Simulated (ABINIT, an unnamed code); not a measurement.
## A GW chain in ABINIT: AgBr (Fm-3m)

Wanted: ground state, empty states, screening and self-energy for AgBr (Fm-3m).

Method: PBE and many-body steps on it, plane waves, in ABINIT 10.8.3.

Most raw output is cut from this account.

The database entry behind the starting cell differs from later determinations by our own check (about 0.6 % short of the room-temperature cell), so it need not match the best structure at ambient conditions.

### Step 1. Set-up

It takes space group Fm-3m (No. 225, cubic). Conventional cell: a = 5.740 Å, b = 5.740 Å, c = 5.740 Å, α = 90.00°, β = 90.00°, γ = 90.00°. Nearest to Ag lie 6 Br at 2.87 Å. Br has 6 Ag at 2.87 Å nearest. Farther neighbours and most contacts between anions are not listed.

The cell and positions come from the Crystallography Open Database and are kept as given unless a step says otherwise.

### Step 2. Ground state

This step: ABINIT 10.8.3; DFT, PBE, plane waves, norm-conserving pseudopotentials.

The ground-state density comes first.

run.abi

```
acell 3*1.0 Angstrom
rprim 
  -0.000000000000 2.870150000000 2.870150000000
  2.870150000000 0.000000000000 2.870150000000
  2.870150000000 2.870150000000 0.000000000000
ntypat 2
znucl 47 35
natom 2
typat 1 2
xred 
  0.000000000000 0.000000000000 0.000000000000
  0.500000000000 0.500000000000 0.500000000000
pp_dirpath "pseudos"
pseudos "Ag.upf, Br.upf"
ecut 37
ngkpt 6 6 6
nshiftk 1
shiftk 0 0 0
kptopt 1
chksymbreak 0
nband 18
occopt 1
tolvrs 1e-10
nstep 60
prtwf 0
optforces 0
optstress 0
indata_prefix "in"
outdata_prefix "out"
tmpdata_prefix "tmp"
```

The run is started by

```bash
$ OMP_NUM_THREADS=1 mpirun -n 8 abinit run.abi > log
```

It took 7.4 s on 8 MPI ranks of AMD EPYC 7R43, shared host; peak memory 0.68 GiB.

This step gave:

| Quantity | Value |
| --- | --- |
| total energy | -4647.0077 eV |
| gap | 0.6721 eV |
| k of the valence top | 0.5, 0, 0 |
| k of the conduction bottom | 0, 0, 0 |
| least direct gap | 2.604 eV |

The gap is indirect, with the least direct gap 1.93 eV higher.

### Step 3. Bands along the symmetry lines

Levels along a band path, at the cheap level, show where the edges lie and whether the meshes to come will hold them.

run.abi

```
acell 3*1.0 Angstrom
rprim 
  -0.000000000000 2.870150000000 2.870150000000
  2.870150000000 0.000000000000 2.870150000000
  2.870150000000 2.870150000000 0.000000000000
ntypat 2
znucl 47 35
natom 2
typat 1 2
xred 
  0.000000000000 0.000000000000 0.000000000000
  0.500000000000 0.500000000000 0.500000000000
pp_dirpath "pseudos"
pseudos "Ag.upf, Br.upf"
ecut 37
iscf -2
irdden 1
kptopt 0
nkpt 50
kpt 
  0.00000000 0.00000000 0.00000000
  0.06250000 0.00000000 0.06250000
  0.12500000 0.00000000 0.12500000
  0.18750000 0.00000000 0.18750000
  0.25000000 0.00000000 0.25000000
  0.31250000 0.00000000 0.31250000
  0.37500000 0.00000000 0.37500000
  0.43750000 0.00000000 0.43750000
  0.50000000 0.00000000 0.50000000
  0.51562500 0.03125000 0.51562500
  0.53125000 0.06250000 0.53125000
  0.54687500 0.09375000 0.54687500
  0.56250000 0.12500000 0.56250000
  0.57812500 0.15625000 0.57812500
  0.59375000 0.18750000 0.59375000
  0.60937500 0.21875000 0.60937500
  0.62500000 0.25000000 0.62500000
  0.37500000 0.37500000 0.75000000
  0.32812500 0.32812500 0.65625000
  0.28125000 0.28125000 0.56250000
  0.23437500 0.23437500 0.46875000
  0.18750000 0.18750000 0.37500000
  0.14062500 0.14062500 0.28125000
  0.09375000 0.09375000 0.18750000
  0.04687500 0.04687500 0.09375000
  0.00000000 0.00000000 0.00000000
  0.06250000 0.06250000 0.06250000
  0.12500000 0.12500000 0.12500000
  0.18750000 0.18750000 0.18750000
  0.25000000 0.25000000 0.25000000
  0.31250000 0.31250000 0.31250000
  0.37500000 0.37500000 0.37500000
  0.43750000 0.43750000 0.43750000
  0.50000000 0.50000000 0.50000000
  0.50000000 0.46875000 0.53125000
  0.50000000 0.43750000 0.56250000
  0.50000000 0.40625000 0.59375000
  0.50000000 0.37500000 0.62500000
  0.50000000 0.34375000 0.65625000
  0.50000000 0.31250000 0.68750000
  0.50000000 0.28125000 0.71875000
  0.50000000 0.25000000 0.75000000
  0.50000000 0.21875000 0.71875000
  0.50000000 0.18750000 0.68750000
  0.50000000 0.15625000 0.65625000
  0.50000000 0.12500000 0.62500000
  0.50000000 0.09375000 0.59375000
  0.50000000 0.06250000 0.56250000
  0.50000000 0.03125000 0.53125000
  0.50000000 0.00000000 0.50000000
istwfk *1
nband 20
nbdbuf 2
tolwfr 1e-08
nstep 40
prtwf 0
prtvol 0
indata_prefix "in"
outdata_prefix "out"
tmpdata_prefix "tmp"
```

Wall time 11 s (8 MPI ranks); peak memory 0.61 GiB.

Numbers from this step:

```yaml
gap: 0.6721 eV
k_of_the_valence_top: 0.5, 0.5, 0.5
k_of_the_conduction_bottom: 0, 0, 0
least_direct_gap: 2.604 eV
```

The gap is 0.672 eV, as in the run before at this level.

The electronic bands at the labelled points (eV, zero at the top of the highest filled band):

```tsv
point	band 10	band 11	band 12	band 13	band 14	band 15	band 16	band 17
Γ	-2.80	-1.93	-1.93	-1.93	0.67	9.93	9.93	9.93
halfway	-2.72	-1.86	-1.86	-1.64	3.28	6.69	7.83	9.50
X	-2.64	-2.39	-2.39	-2.28	1.60	7.06	9.07	11.06
halfway	-2.40	-2.34	-2.13	-1.99	2.02	7.07	8.81	10.41
U	-2.44	-2.22	-2.02	-1.21	2.97	6.84	8.24	9.19
jump to K	-2.44	-2.22	-2.02	-1.21	2.97	6.84	8.24	9.19
halfway	-2.56	-2.06	-1.79	-0.21	3.79	6.49	7.48	7.82
Γ	-2.80	-1.93	-1.93	-1.93	0.67	9.93	9.93	9.93
halfway	-2.65	-2.31	-0.77	-0.77	2.88	7.17	8.24	8.24
L	-2.49	-2.15	0.00	0.00	3.74	6.59	6.77	6.77
halfway	-2.48	-2.20	-1.20	-0.61	4.50	5.25	7.84	7.93
W	-2.37	-2.29	-2.29	-1.53	3.79	7.15	7.68	7.68
halfway	-2.39	-2.38	-2.33	-1.77	2.46	7.16	8.58	9.12
X	-2.64	-2.39	-2.39	-2.28	1.60	7.06	9.07	11.06
```

### Step 4. Empty states on the mesh, 4×4×4 mesh, 112 bands

The sums over transitions need many empty states on a uniform mesh; this step solves for them.

run.abi

```
acell 3*1.0 Angstrom
rprim 
  -0.000000000000 2.870150000000 2.870150000000
  2.870150000000 0.000000000000 2.870150000000
  2.870150000000 2.870150000000 0.000000000000
ntypat 2
znucl 47 35
natom 2
typat 1 2
xred 
  0.000000000000 0.000000000000 0.000000000000
  0.500000000000 0.500000000000 0.500000000000
pp_dirpath "pseudos"
pseudos "Ag.upf, Br.upf"
ecut 37
ngkpt 4 4 4
nshiftk 1
shiftk 0 0 0
kptopt 1
chksymbreak 0
irdden 1
istwfk *1
nband 112
prtvol 0
optdriver 6
gwr_task "HDIAGO"
paral_kgb 0
occopt 1
indata_prefix "in"
outdata_prefix "out"
tmpdata_prefix "tmp"
```

Elapsed: 27 s, on 8 MPI ranks; peak memory 5.6 GiB.

Numbers from this step:

* gap: 0.6721 eV
* k of the valence top: 0.5, 0, 0
* k of the conduction bottom: 0, 0, 0
* least direct gap: 2.604 eV
* k points computed: 8
* lowest point of the top converged band, above the valence top: 80.7831 eV

On this mesh the gap is 0.672 eV.

### Step 5. Screening, 4×4×4 mesh, 104 bands, screening to 149.7 eV

The RPA dielectric matrix is built and inverted for each q.

This step: RPA screening on PBE, plane waves, norm-conserving pseudopotentials.

Changes to run.abi since step 4:

```diff
@@ -20,10 +20,11 @@
 chksymbreak 0
-irdden 1
 istwfk *1
-nband 112
-prtvol 0
-optdriver 6
-gwr_task "HDIAGO"
-paral_kgb 0
 occopt 1
+irdwfk 1
+optdriver 3
+nband 104
+ecuteps 5.5
+inclvkb 2
+awtr 1
+symchi 1
 indata_prefix "in"
```

The job ended after 15 s (8 MPI ranks; peak memory 1.5 GiB).

Numbers from this step:

```
ε∞ with local fields, on this mesh, along the program's q direction : 6.824
the same without local fields                                       : 7.366
plasma frequency                                                    : 27.53 eV
plane waves in the screening matrix                                 : 181
```

Local fields lower ε∞ by 7 %. On a Γ-centred mesh this coarse the value itself is usually too large, while a short band sum pulls it down.

### Step 6. Self-energy, 4×4×4 mesh, 104 bands, screening to 149.7 eV

The self-energy is evaluated for the states that the input lists, and the levels follow from it, in one-shot runs by the linearised quasiparticle equation.

This step: G0W0 on PBE, plane waves, norm-conserving pseudopotentials.

Changes to run.abi since step 5:

```diff
@@ -23,8 +23,17 @@
 irdwfk 1
-optdriver 3
+optdriver 4
 nband 104
+gwcalctyp 0
+ecutsigx 37
+symsigma 1
+nkptgw 2
+kptgw 
+  0.5000000000 0.0000000000 0.0000000000
+  0.0000000000 0.0000000000 0.0000000000
+bdgw 
+  12 15
+  11 17
 ecuteps 5.5
-inclvkb 2
-awtr 1
-symchi 1
+irdscr 1
+ppmodel 1
 indata_prefix "in"
```

It took 7.1 s on 8 MPI ranks; peak memory 1.4 GiB; 54 s of CPU time.

Numbers from this step:

```yaml
g0w0_gap_on_the_points_computed: 1.589 eV
starting_gap_on_the_mesh: 0.6721 eV
k_of_the_valence_top: 0.5, 0, 0
k_of_the_conduction_bottom: 0, 0, 0
z_at_the_valence_top: 0.799
z_at_the_conduction_bottom: 0.826
least_direct_g0w0_gap_on_the_computed_points: 3.720 eV
```

The gap on the mesh goes from 0.67 eV to 1.59 eV, a correction of +0.92 eV.

Limits: finite bands, cutoff and mesh; d shell near the gap, gap tends to lie low; no spin-orbit coupling; coarse k mesh. v1 is the top filled band, c1 the lowest empty one. The levels before and after the correction (eV, zero at the valence-band top of each column):

```tsv
	conduction bottom	valence top
Kohn-Sham	0.67	0.00
G0W0	1.59	0.00
```

```tsv
	level	energy (eV)
Kohn-Sham	(0.5 0 0) v2-v1	0.000
Kohn-Sham	(0.5 0 0) c1	3.739
Kohn-Sham	(0.5 0 0) c2	6.595
Kohn-Sham	Γ v3-v1	-1.932
Kohn-Sham	Γ c1	0.672
Kohn-Sham	Γ c2-c4	9.927
G0W0	(0.5 0 0) v2-v1	0.000
G0W0	(0.5 0 0) c1	4.476
G0W0	(0.5 0 0) c2	8.022
G0W0	Γ v3-v1	-2.131
G0W0	Γ c1	1.589
G0W0	Γ c2-c4	11.011
```

### Step 7. Where the time went

Times are wall times on 8 MPI ranks of AMD EPYC 7R43, shared host, good to a factor of about two.

```tsv
step	time	share	memory (GiB)
ground state	7.4 s	11 %	0.68
bands along the symmetry lines	11 s	16 %	0.61
empty states on the mesh	27 s	40 %	5.6
screening	15 s	22 %	1.5
self-energy	7.1 s	10 %	1.4
```

### Step 8. Outcome

| Quantity | Value |
| --- | --- |
| PBE gap | 0.67 eV, indirect |
| G0W0 gap on the mesh | 1.59 eV |
| GW settings | 4×4×4 mesh, 104 bands, screening to 149.7 eV, Godby-Needs plasmon pole |
| known limits | not at the basis limit; d shell near the gap, gap tends to lie low; no spin-orbit coupling; coarse k mesh |

What this shows: G0W0 moves the gap on the mesh from 0.67 eV to 1.59 eV (+0.92 eV), with Z of 0.80 and 0.83 at the edges. Local fields lower the RPA ε∞ on this mesh from 7.37 to 6.82; a Γ-centred mesh this coarse tends to raise both, most where the direct gap is narrow, while a short band sum lowers them. Only 2 of the mesh's irreducible points were corrected, so a valley elsewhere could overtake. The dearest step here is «empty states on the mesh». Bands and cutoff are finite, so the gap is not at the basis limit. The miss can reach some tenths of an eV and take either sign; the mesh is an error of its own. In the G0W0 run levels were corrected at 2 k points alone, so a gap called «on the mesh» is the least over those, and an edge elsewhere would be missed. The 4×4×4 mesh is coarse for this cell, which bears on the long-range parts of exchange and screening. A d shell, filled or nearly so, lies near the gap. One-shot GW converges very slowly in bands there, not always from below, and on a semilocal start the gap tends to come out low; starts rich in exact exchange can overshoot instead. The many-body steps are scalar-relativistic: spin-orbit coupling is not in them.

[Paths, hosts, dates, memory and timing lines, banners, echoed tables and standing remarks are left out of the program output.]

[Logs are printed without paths, hosts, clocks, repeated set-up lines and the standing remarks that a program may print on its own settings, such as how far it seeks lower states.]

[Runs of the session that timed out or met a known fault of the program may be left out.]

[Hosts, paths, dates, database ids (printed as entryN), source tags and the programs' standing remarks are cut or masked in the printed files.]

[G0W0 gaps are taken among the corrected bands and points alone; a level outside them can change the order at an edge.]

[Where the unnamed code stands beside ABINIT at settings called matched, ABINIT's density can come from a denser mesh and the files from another edition; pairs whose starting gaps differed by over 0.03 eV were left out, so agreement reads better than it is.]
